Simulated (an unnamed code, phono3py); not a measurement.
# NaCl (Fm-3m): thermal conductivity with phono3py, part 2 of 5

Aim: with force constants in hand, see how mesh, solver, isotopes and boundaries change the conductivity of NaCl.

What experiment has found for this phase:
- thermal conductivity 7.1 W/m/K near room temperature (given in “Combining the AFLOW GIBBS and Elastic Libraries to efficiently and robustly screen thermo-mechanical properties of solids”, 2017, arXiv:1611.05714)
- thermal conductivity 7.1 W/m/K near room temperature (given in “Predicting the lattice thermal conductivity of solids by solving the Boltzmann transport equation: AFLOW - AAPL an automated, accurate and efficient framework”, 2017, arXiv:1611.05481)

phono3py 4.10.0; DFT LDA, scalar-relativistic, plane waves, PAW; phono3py on the unnamed code's force constants.

So far, κ at 300 K (W/m/K): step 2 (relaxation-time solution) 9.16; step 4 (isotopes none) 9.56; step 5 (q-mesh of the transport sums 5×5×5) 9.99.

The database entry behind the starting cell differs from later determinations by our own check (an axis about 0.4 % short against later determinations), so it need not match the best structure at ambient conditions.

### Step 6. Another q-mesh, third order supercell 3×3×3, supercell 6×6×6 (run 2)

The q-mesh of the transport sums changes, with the same scattering terms.

The input, phono3py.yaml:

```yaml
phono3py:
  version: "4.10.0"
  frequency_unit_conversion_factor: 15.633302
  symmetry_tolerance: 1.00000e-05

physical_unit:
  atomic_mass: "AMU"
  length: "angstrom"

space_group:
  type: "Fm-3m"
  number: 225
  Hall_symbol: "-F 4 2 3"

primitive_matrix:
- [  1.000000000000000,  0.000000000000000,  0.000000000000000 ]
- [  0.000000000000000,  1.000000000000000,  0.000000000000000 ]
- [  0.000000000000000,  0.000000000000000,  1.000000000000000 ]

supercell_matrix:
- [   3,   0,   0 ]
- [   0,   3,   0 ]
- [   0,   0,   3 ]

# [primitive_cell block left out]
unit_cell:
  lattice:
  - [     0.000000000000000,     2.732195184000000,     2.732195184000000 ] # a
  - [     2.732195184000000,     0.000000000000000,     2.732195184000000 ] # b
  - [     2.732195184000000,     2.732195184000000,     0.000000000000000 ] # c
  points:
  - symbol: Na # 1
    coordinates: [  0.000000000000000,  0.000000000000000,  0.000000000000000 ]
    mass: 22.989769
    reduced_to: 1
  - symbol: Cl # 2
    coordinates: [  0.500000000000000,  0.500000000000000,  0.500000000000000 ]
    mass: 35.450000
    reduced_to: 2

# [supercell block left out]
phonon_supercell_matrix:
- [   6,   0,   0 ]
- [   0,   6,   0 ]
- [   0,   0,   6 ]

# [phonon_primitive_cell block left out]
# [phonon_supercell block left out]
nac:
  born_effective_charge:
  - # 1 (Na)
    - [  1.071734478313950,  0.000000000000000,  0.000000000000000 ]
    - [  0.000000000000000,  1.071734478313950,  0.000000000000000 ]
    - [  0.000000000000000,  0.000000000000000,  1.071734478313950 ]
  - # 2 (Cl)
    - [ -1.071734478313950,  0.000000000000000,  0.000000000000000 ]
    - [  0.000000000000000, -1.071734478313950,  0.000000000000000 ]
    - [  0.000000000000000,  0.000000000000000, -1.071734478313950 ]
  dielectric_constant:
    - [  2.667228627489621,  0.000000000000000,  0.000000000000000 ]
    - [  0.000000000000000,  2.667228627489621,  0.000000000000000 ]
    - [  0.000000000000000,  0.000000000000000,  2.667228627489621 ]
  unit_conversion_factor: 14.399645
```

The run is started by

```sh
phono3py phono3py.yaml --mesh 7 7 7 --br --isotope --ts 100 300 600
```

What it wrote:

```text
[banner, memory and clock lines left out]
Rust backend (phonors) using rayon (8 threads).
Running in phono3py.load mode.
Spglib version 2.8.0
----------------------------- General settings -----------------------------
Run mode: conductivity-RTA
HDF5 data compression filter: gzip
Crystal structure was read from "phono3py.yaml".
Supercell (dim): [3 3 3]
Phonon supercell (dim-fc2): [6 6 6]
Primitive matrix:
  [1. 0. 0.]
  [0. 1. 0.]
  [0. 0. 1.]
Spacegroup: Fm-3m (225)
Use -v option to watch primitive cell, unit cell, and supercell structures.
[...]
6.002   (   4.887    1.455   -0.000)    5.099
   6.133   (   1.216   -2.893    0.000)    3.138
=================== End of collection of collisions ===================
----------- Thermal conductivity (W/m-k) with tetrahedron method -----------
#  T(K)        xx         yy         zz         yz         xz         xy
  100.0      26.780     26.780     26.780     -0.000     -0.000      0.000
  300.0       9.458      9.458      9.458     -0.000     -0.000      0.000
  600.0       4.843      4.843      4.843     -0.000     -0.000      0.000

Thermal conductivity related properties were written into
"kappa-m777.hdf5".
Summary of calculation was written in "phono3py.yaml".
```

Run time: 5.7 s. Hardware: 8 threads of Arm Neoverse N1, shared host; peak memory 0.25 GiB; 6.6 s of CPU time.

W/m/K. Kappa, by row:

| T (K) | xx | yy | zz | yz | xz | xy |
| --- | --- | --- | --- | --- | --- | --- |
| 100 | 26.78 | 26.78 | 26.78 | 0 | 0 | 0 |
| 300 | 9.458 | 9.458 | 9.458 | 0 | 0 | 0 |
| 600 | 4.843 | 4.843 | 4.843 | 0 | 0 | 0 |

κ at 300 K goes from 9.16 in the base run to 9.46 W/(m K).

### Step 7. Another q-mesh, third order supercell 3×3×3, supercell 6×6×6 (run 3)

The q-mesh of the transport sums changes, with the same scattering terms.

phono3py.yaml is that of step 6.

The run is started by

```sh
phono3py phono3py.yaml --mesh 11 11 11 --br --isotope --ts 100 300 600
```

What it wrote:

```text
[banner, memory and clock lines left out]
Rust backend (phonors) using rayon (8 threads).
Running in phono3py.load mode.
Spglib version 2.8.0
----------------------------- General settings -----------------------------
Run mode: conductivity-RTA
HDF5 data compression filter: gzip
Crystal structure was read from "phono3py.yaml".
Supercell (dim): [3 3 3]
Phonon supercell (dim-fc2): [6 6 6]
Primitive matrix:
  [1. 0. 0.]
  [0. 1. 0.]
  [0. 0. 1.]
Spacegroup: Fm-3m (225)
Use -v option to watch primitive cell, unit cell, and supercell structures.
[...]
6.053   (   3.691    2.443   -0.000)    4.426
   6.128   (   0.798   -2.975    0.000)    3.080
=================== End of collection of collisions ===================
----------- Thermal conductivity (W/m-k) with tetrahedron method -----------
#  T(K)        xx         yy         zz         yz         xz         xy
  100.0      27.080     27.080     27.080     -0.000     -0.000      0.000
  300.0       9.376      9.376      9.376     -0.000     -0.000      0.000
  600.0       4.774      4.774      4.774     -0.000     -0.000      0.000

Thermal conductivity related properties were written into
"kappa-m111111.hdf5".
Summary of calculation was written in "phono3py.yaml".
```

Elapsed: 7.4 s, on 8 threads; peak memory 0.25 GiB; 18 s of CPU time.

W/m/K. Kappa, by row:

| T (K) | xx | yy | zz | yz | xz | xy |
| --- | --- | --- | --- | --- | --- | --- |
| 100 | 27.08 | 27.08 | 27.08 | 0 | 0 | 0 |
| 300 | 9.376 | 9.376 | 9.376 | 0 | 0 | 0 |
| 600 | 4.774 | 4.774 | 4.774 | 0 | 0 | 0 |

κ at 300 K goes from 9.16 in the base run to 9.38 W/(m K).

### Step 8. Another q-mesh, third order supercell 3×3×3, supercell 6×6×6 (run 4)

The q-mesh of the transport sums changes, with the same scattering terms.

phono3py.yaml is that of step 7.

The run is started by

```sh
phono3py phono3py.yaml --mesh 13 13 13 --br --isotope --ts 100 300 600
```

What it wrote:

```text
[banner, memory and clock lines left out]
Rust backend (phonors) using rayon (8 threads).
Running in phono3py.load mode.
Spglib version 2.8.0
----------------------------- General settings -----------------------------
Run mode: conductivity-RTA
HDF5 data compression filter: gzip
Crystal structure was read from "phono3py.yaml".
Supercell (dim): [3 3 3]
Phonon supercell (dim-fc2): [6 6 6]
Primitive matrix:
  [1. 0. 0.]
  [0. 1. 0.]
  [0. 0. 1.]
Spacegroup: Fm-3m (225)
Use -v option to watch primitive cell, unit cell, and supercell structures.
[...]
6.083   (   0.000    3.064    0.654)    3.134
   6.102   (  -0.000   -2.630    4.060)    4.837
=================== End of collection of collisions ===================
----------- Thermal conductivity (W/m-k) with tetrahedron method -----------
#  T(K)        xx         yy         zz         yz         xz         xy
  100.0      26.511     26.511     26.511     -0.000      0.000      0.000
  300.0       9.206      9.206      9.206     -0.000      0.000      0.000
  600.0       4.695      4.695      4.695     -0.000      0.000      0.000

Thermal conductivity related properties were written into
"kappa-m131313.hdf5".
Summary of calculation was written in "phono3py.yaml".
```

The job ended after 10 s (8 threads; peak memory 0.25 GiB; 38 s of CPU time).

W/m/K. Kappa, by row:

| T (K) | xx | yy | zz | yz | xz | xy |
| --- | --- | --- | --- | --- | --- | --- |
| 100 | 26.51 | 26.51 | 26.51 | 0 | 0 | 0 |
| 300 | 9.206 | 9.206 | 9.206 | 0 | 0 | 0 |
| 600 | 4.695 | 4.695 | 4.695 | 0 | 0 | 0 |

κ at 300 K goes from 9.16 in the base run to 9.21 W/(m K).

### Step 9. Another q-mesh, third order supercell 3×3×3, supercell 6×6×6 (run 5)

The q-mesh of the transport sums changes, with the same scattering terms.

phono3py.yaml is that of step 8.

The run is started by

```sh
phono3py phono3py.yaml --mesh 17 17 17 --br --isotope --ts 100 300 600
```

What it wrote:

```text
[banner, memory and clock lines left out]
Rust backend (phonors) using rayon (8 threads).
Running in phono3py.load mode.
Spglib version 2.8.0
----------------------------- General settings -----------------------------
Run mode: conductivity-RTA
HDF5 data compression filter: gzip
Crystal structure was read from "phono3py.yaml".
Supercell (dim): [3 3 3]
Phonon supercell (dim-fc2): [6 6 6]
Primitive matrix:
  [1. 0. 0.]
  [0. 1. 0.]
  [0. 0. 1.]
Spacegroup: Fm-3m (225)
Use -v option to watch primitive cell, unit cell, and supercell structures.
[...]
6.090   (   0.000    3.071    0.508)    3.113
   6.110   (  -0.000   -2.797    3.062)    4.147
=================== End of collection of collisions ===================
----------- Thermal conductivity (W/m-k) with tetrahedron method -----------
#  T(K)        xx         yy         zz         yz         xz         xy
  100.0      26.359     26.359     26.359     -0.000     -0.000      0.000
  300.0       9.109      9.109      9.109     -0.000     -0.000      0.000
  600.0       4.640      4.640      4.640     -0.000     -0.000      0.000

Thermal conductivity related properties were written into
"kappa-m171717.hdf5".
Summary of calculation was written in "phono3py.yaml".
```

Elapsed: 26 s, on 8 threads; peak memory 0.25 GiB; 2.7 min of CPU time.

W/m/K. Kappa, by row:

| T (K) | xx | yy | zz | yz | xz | xy |
| --- | --- | --- | --- | --- | --- | --- |
| 100 | 26.36 | 26.36 | 26.36 | 0 | 0 | 0 |
| 300 | 9.109 | 9.109 | 9.109 | 0 | 0 | 0 |
| 600 | 4.64 | 4.64 | 4.64 | 0 | 0 | 0 |

κ at 300 K goes from 9.16 in the base run to 9.11 W/(m K).

### Step 10. Another q-mesh, third order supercell 3×3×3, supercell 6×6×6 (run 6)

The q-mesh of the transport sums changes, with the same scattering terms.

phono3py.yaml is that of step 9.

The run is started by

```sh
phono3py phono3py.yaml --mesh 23 23 23 --br --isotope --ts 100 300 600
```

What it wrote:

```text
[banner, memory and clock lines left out]
Rust backend (phonors) using rayon (8 threads).
Running in phono3py.load mode.
Spglib version 2.8.0
----------------------------- General settings -----------------------------
Run mode: conductivity-RTA
HDF5 data compression filter: gzip
Crystal structure was read from "phono3py.yaml".
Supercell (dim): [3 3 3]
Phonon supercell (dim-fc2): [6 6 6]
Primitive matrix:
  [1. 0. 0.]
  [0. 1. 0.]
  [0. 0. 1.]
Spacegroup: Fm-3m (225)
Use -v option to watch primitive cell, unit cell, and supercell structures.
[...]
6.090   (   1.967    2.939   -0.000)    3.536
   6.120   (   0.387   -3.030    0.000)    3.055
=================== End of collection of collisions ===================
----------- Thermal conductivity (W/m-k) with tetrahedron method -----------
#  T(K)        xx         yy         zz         yz         xz         xy
  100.0      26.384     26.384     26.384     -0.000     -0.000      0.000
  300.0       9.118      9.118      9.118     -0.000     -0.000      0.000
  600.0       4.644      4.644      4.644     -0.000     -0.000      0.000

Thermal conductivity related properties were written into
"kappa-m232323.hdf5".
Summary of calculation was written in "phono3py.yaml".
```

It took 2.1 min on 8 threads; peak memory 0.25 GiB; 15 min of CPU time.

W/m/K. Kappa, by row:

| T (K) | xx | yy | zz | yz | xz | xy |
| --- | --- | --- | --- | --- | --- | --- |
| 100 | 26.38 | 26.38 | 26.38 | 0 | 0 | 0 |
| 300 | 9.118 | 9.118 | 9.118 | 0 | 0 | 0 |
| 600 | 4.644 | 4.644 | 4.644 | 0 | 0 | 0 |

κ at 300 K goes from 9.16 in the base run to 9.12 W/(m K).

### Step 11. Mesh convergence

This step: DFT LDA, scalar-relativistic, plane waves, PAW (phono3py 4.10.0).

Series, by row:

| mesh points along each axis | kappa at 100 K (W/m/K) | kappa at 300 K (W/m/K) | kappa at 600 K (W/m/K) | seconds |
| --- | --- | --- | --- | --- |
| 5 | 27.1 | 9.995 | 5.149 | 5.65 |
| 7 | 26.78 | 9.458 | 4.843 | 5.67 |
| 11 | 27.08 | 9.376 | 4.774 | 7.38 |
| 13 | 26.51 | 9.206 | 4.695 | 10.16 |
| 17 | 26.36 | 9.109 | 4.64 | 26.39 |
| 23 | 26.38 | 9.118 | 4.644 | 125.6 |

### Step 12. Boundary scattering, third order supercell 3×3×3, supercell 6×6×6

A boundary term v/L is added to each rate, a simple model of grains or a thin sample.

This step: DFT LDA, scalar-relativistic, plane waves, PAW; phono3py on the unnamed code's force constants (phono3py 4.10.0).

phono3py.yaml is that of step 10.

The run is started by

```sh
phono3py phono3py.yaml --mesh 19 19 19 --br --isotope --boundary-mfp 0.1 --ts 100 150 200 300 400 500 600 800
```

What it wrote:

```text
[banner, memory and clock lines left out]
Rust backend (phonors) using rayon (8 threads).
Running in phono3py.load mode.
Spglib version 2.8.0
----------------------------- General settings -----------------------------
Run mode: conductivity-RTA
HDF5 data compression filter: gzip
Crystal structure was read from "phono3py.yaml".
Supercell (dim): [3 3 3]
Phonon supercell (dim-fc2): [6 6 6]
Primitive matrix:
  [1. 0. 0.]
  [0. 1. 0.]
  [0. 0. 1.]
Spacegroup: Fm-3m (225)
Use -v option to watch primitive cell, unit cell, and supercell structures.
NAC parameters were read from "phono3py.yaml".
fc3 was read from "fc3.hdf5".
fc2 was read from "fc2.hdf5".
----------------------------- Force constants ------------------------------
Max drift of fc3: 0.00000000 (zzz) 0.00000000 (zzz) 0.00000000 (zzz)
Max drift of fc2: 0.00000000 (xx) 0.00000000 (xx)
--------------------------- Calculation settings ---------------------------
Non-analytical term correction (NAC): True
NAC unit conversion factor:  14.39964
BZ integration: Tetrahedron-method
Temperature:  100.0  150.0  200.0  300.0  400.0 ... 800.0
Cutoff frequency: 0.01
Mesh sampling: [ 19 19 19 ]
Generating grid system ... [ 19 19 19 ]
fc3-r2q-transformation over three atoms: True
--------------------------- Phonon calculations ----------------------------
  PRB 50, 13035(R) (1994), PRB 55, 10355 (1997)
  G-cutoff distance: 1.21, Number of G-points: 307, Lambda: 0.21
Running harmonic phonon calculations...
-------------------- Lattice thermal conductivity (RTA) --------------------
Running heat capacity calculations...
Running velocity calculations...
Running isotope scattering calculations with tetrahedron method...
======================= Grid point 0 (1/220) =======================
q-point: ( 0.00  0.00  0.00)
Boundary mean free path (micrometer): 0.10000
Mass variance parameters: 0.00e+00 5.83e-04
Number of triplets: 220
Frequency     group velocity (x, y, z)     |gv|
  -0.000   (   0.000    0.000    0.000)    0.000
  -0.000   (   0.000    0.000    0.000)    0.000
  -0.000   (   0.000    0.000    0.000)    0.000
   5.645   (   0.000    0.000    0.000)    0.000
   5.645   (   0.000    0.000    0.000)    0.000
   5.645   (   0.000    0.000    0.000)    0.000
======================= Grid point 1 (2/220) =======================
q-point: ( 0.05  0.00  0.00)
Boundary mean free path (micrometer): 0.10000
Mass variance parameters: 0.00e+00 5.83e-04
Number of triplets: 670
Frequency     group velocity (x, y, z)     |gv|
   0.521   ( -17.960   17.960   17.960)   31.108
   0.521   ( -17.960   17.960   17.960)   31.108
   0.758   ( -26.103   26.103   26.103)   45.212
   5.630   (   1.036   -1.036   -1.036)    1.794
   5.630   (   1.036   -1.036   -1.036)    1.794
   8.066   (   1.215   -1.215   -1.215)    2.104
[217 grid points left out]
======================= Grid point 1647 (220/220) =======================
q-point: (-0.26  0.47  0.21)
Boundary mean free path (micrometer): 0.10000
Mass variance parameters: 0.00e+00 5.83e-04
Number of triplets: 1810
Frequency     group velocity (x, y, z)     |gv|
   3.406   (  -3.579   13.709   -0.000)   14.169
   3.507   (   1.395  -12.486    0.000)   12.564
   4.417   (  -2.293    9.247   -0.000)    9.527
   5.135   (  -0.617   -6.753    0.000)    6.781
   6.084   (   2.338    2.874   -0.000)    3.705
   6.122   (   0.468   -3.021    0.000)    3.057
=================== End of collection of collisions ===================
----------- Thermal conductivity (W/m-k) with tetrahedron method -----------
#  T(K)        xx         yy         zz         yz         xz         xy
  100.0      16.068     16.068     16.068     -0.000     -0.000      0.000
  150.0      12.716     12.716     12.716     -0.000     -0.000      0.000
  200.0      10.372     10.372     10.372     -0.000     -0.000      0.000
  300.0       7.538      7.538      7.538     -0.000     -0.000      0.000
  400.0       5.920      5.920      5.920     -0.000     -0.000      0.000
  500.0       4.877      4.877      4.877     -0.000     -0.000      0.000
  600.0       4.149      4.149      4.149     -0.000     -0.000      0.000
  800.0       3.198      3.198      3.198     -0.000     -0.000      0.000

Thermal conductivity related properties were written into
"kappa-m191919.hdf5".
Summary of calculation was written in "phono3py.yaml".
```

Elapsed: 46 s, on 8 threads; peak memory 0.25 GiB.

Numbers from this step:

```
κ at 300 K            : 7.538 W/m/K
κ xx, yy, zz at 300 K : 7.538, 7.538, 7.538 W/m/K
```

W/m/K. Kappa, by row:

| T (K) | xx | yy | zz | yz | xz | xy |
| --- | --- | --- | --- | --- | --- | --- |
| 100 | 16.07 | 16.07 | 16.07 | 0 | 0 | 0 |
| 150 | 12.72 | 12.72 | 12.72 | 0 | 0 | 0 |
| 200 | 10.37 | 10.37 | 10.37 | 0 | 0 | 0 |
| 300 | 7.538 | 7.538 | 7.538 | 0 | 0 | 0 |
| 400 | 5.92 | 5.92 | 5.92 | 0 | 0 | 0 |
| 500 | 4.877 | 4.877 | 4.877 | 0 | 0 | 0 |
| 600 | 4.149 | 4.149 | 4.149 | 0 | 0 | 0 |
| 800 | 3.198 | 3.198 | 3.198 | 0 | 0 | 0 |

κ at 300 K goes from 9.16 in the base run to 7.54 W/(m K).

### Step 13. Boundary scattering, third order supercell 3×3×3, supercell 6×6×6 (run 2)

A boundary term v/L is added to each rate, a simple model of grains or a thin sample.

phono3py.yaml is that of step 12.

The run is started by

```sh
phono3py phono3py.yaml --mesh 19 19 19 --br --isotope --boundary-mfp 0.3 --ts 100 150 200 300 400 500 600 800
```

What it wrote:

```text
[banner, memory and clock lines left out]
Rust backend (phonors) using rayon (8 threads).
Running in phono3py.load mode.
Spglib version 2.8.0
----------------------------- General settings -----------------------------
Run mode: conductivity-RTA
HDF5 data compression filter: gzip
Crystal structure was read from "phono3py.yaml".
Supercell (dim): [3 3 3]
Phonon supercell (dim-fc2): [6 6 6]
Primitive matrix:
  [1. 0. 0.]
  [0. 1. 0.]
  [0. 0. 1.]
Spacegroup: Fm-3m (225)
Use -v option to watch primitive cell, unit cell, and supercell structures.
[...]
----------- Thermal conductivity (W/m-k) with tetrahedron method -----------
#  T(K)        xx         yy         zz         yz         xz         xy
  100.0      20.554     20.554     20.554     -0.000     -0.000      0.000
  150.0      15.119     15.119     15.119     -0.000     -0.000      0.000
  200.0      11.917     11.917     11.917     -0.000     -0.000      0.000
[...]
600.0       4.431      4.431      4.431     -0.000     -0.000      0.000
  800.0       3.377      3.377      3.377     -0.000     -0.000      0.000

Thermal conductivity related properties were written into
"kappa-m191919.hdf5".
Summary of calculation was written in "phono3py.yaml".
```

Elapsed: 46 s, on 8 threads; peak memory 0.25 GiB; 5.1 min of CPU time.

This step gave:

```
κ at 300 K            : 8.368 W/m/K
κ xx, yy, zz at 300 K : 8.368, 8.368, 8.368 W/m/K
```

W/m/K. Kappa, by row:

| T (K) | xx | yy | zz | yz | xz | xy |
| --- | --- | --- | --- | --- | --- | --- |
| 100 | 20.55 | 20.55 | 20.55 | 0 | 0 | 0 |
| 150 | 15.12 | 15.12 | 15.12 | 0 | 0 | 0 |
| 200 | 11.92 | 11.92 | 11.92 | 0 | 0 | 0 |
| 300 | 8.368 | 8.368 | 8.368 | 0 | 0 | 0 |
| 400 | 6.453 | 6.453 | 6.453 | 0 | 0 | 0 |
| 500 | 5.253 | 5.253 | 5.253 | 0 | 0 | 0 |
| 600 | 4.431 | 4.431 | 4.431 | 0 | 0 | 0 |
| 800 | 3.377 | 3.377 | 3.377 | 0 | 0 | 0 |

κ at 300 K goes from 9.16 in the base run to 8.37 W/(m K).

(Continued in part 3 of 5.)

[Logs are printed without paths, hosts, clocks, repeated set-up lines and the standing remarks that a program may print on its own settings, such as how far it seeks lower states.]

[Hosts, paths, dates, database ids (printed as entryN), source tags and the programs' standing remarks are cut or masked in the printed files.]

[A step with changed settings may run another functional than the one named; its input shows which.]

[Pressures of single members of a volume series are the stress at the run's cutoff; with an incomplete basis they can lie off −dE/dV of the same runs, and they are not shown converged.]
